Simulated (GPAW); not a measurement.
# The O K excitation threshold of ZrO2 (P4_2/nmc) under uniform strain

For each volume the threshold was computed as E(hole) − E(ground) plus the lowest empty eigenvalue of the hole cell (GPAW, PBE, 12-atom cell, total energies on 4×4×4 k points, the eigenvalue on 5×5×5, hole spin-paired). The values are raw, 9 eV above the value with the free atom's term for the hole's spin taken off; only their change is used. The threshold is the spectrum's zero, where absorption may be weak, not the visible edge.

| volume | ln(V/V₀) | threshold (eV) |
| --- | --- | --- |
| V × 0.94 | -0.06188 | 539.890 |
| V × 0.97 | -0.03046 | 539.795 |
| V × 1 | +0.00000 | 539.698 |
| V × 1.03 | +0.02956 | 539.599 |
| V × 1.06 | +0.05827 | ? |

Fit a straight line in ln(V/V₀), give its slope, and predict the threshold at V × 1.06.

The means of the given rows are x̄ = -0.01570 and Ē = 539.745 eV. Σ(x − x̄)(E − Ē) = -0.01478 and Σ(x − x̄)² = 0.004645, so the slope is -3.18 eV, and the line passes the given rows within 0.003 eV. At x = +0.05827 it gives 539.745 + (-3.18) × (+0.07397) = 539.510 eV. The run gives 539.503 eV, a miss of +0.007 eV over a total move of -0.387 eV. The slope is the clamped-ion volume deformation potential of the lowest empty level of the hole cell on this mesh (the hole may pull it below the band edge) against the O 1s level, with the hole's relaxation included: the threshold falls by 0.032 eV for 1 % of expansion. The charged cell's image error also scales with the cell's size and isn't taken out.

Measured cost of this study's runs, whether or not they are used above (GPAW, PBE, ZrO2, cutoff 500 eV), all on 4 MPI ranks of Arm Neoverse N1, shared host:

| run | atoms | k-mesh | spectrum's k-mesh | empty bands | core hole | wall time |
| --- | --- | --- | --- | --- | --- | --- |
| SCF | 6 | 7×7×5 | – | – | – | 27 s |
| core-level spectrum | 12 | 4×4×4 | 5×5×5 | 103 | FCH | 4.6 min |
| core-level spectrum | 12 | 4×4×4 | 5×5×5 | 98 | FCH | 3.6 min |
| core-level spectrum | 12 | 4×4×4 | 5×5×5 | 100 | FCH | 4.5 min |
| core-level spectrum | 12 | 4×4×4 | 5×5×5 | 105 | FCH | 4.7 min |
| core-level spectrum | 12 | 4×4×4 | 5×5×5 | 107 | FCH | 4.7 min |

[Hosts, paths, dates, database ids (printed as entryN), source tags and the programs' standing remarks are cut or masked in the printed files.]

[Lists of maxima count a maximum above −3 eV only where it reaches 4 % of the highest in the window and stands out from its surroundings by 2 % of it (1.5 % where it reaches 55 %); shoulders and weaker maxima are passed over, and of the rest the first, up to two pre-edge ones and the few strongest are named.]
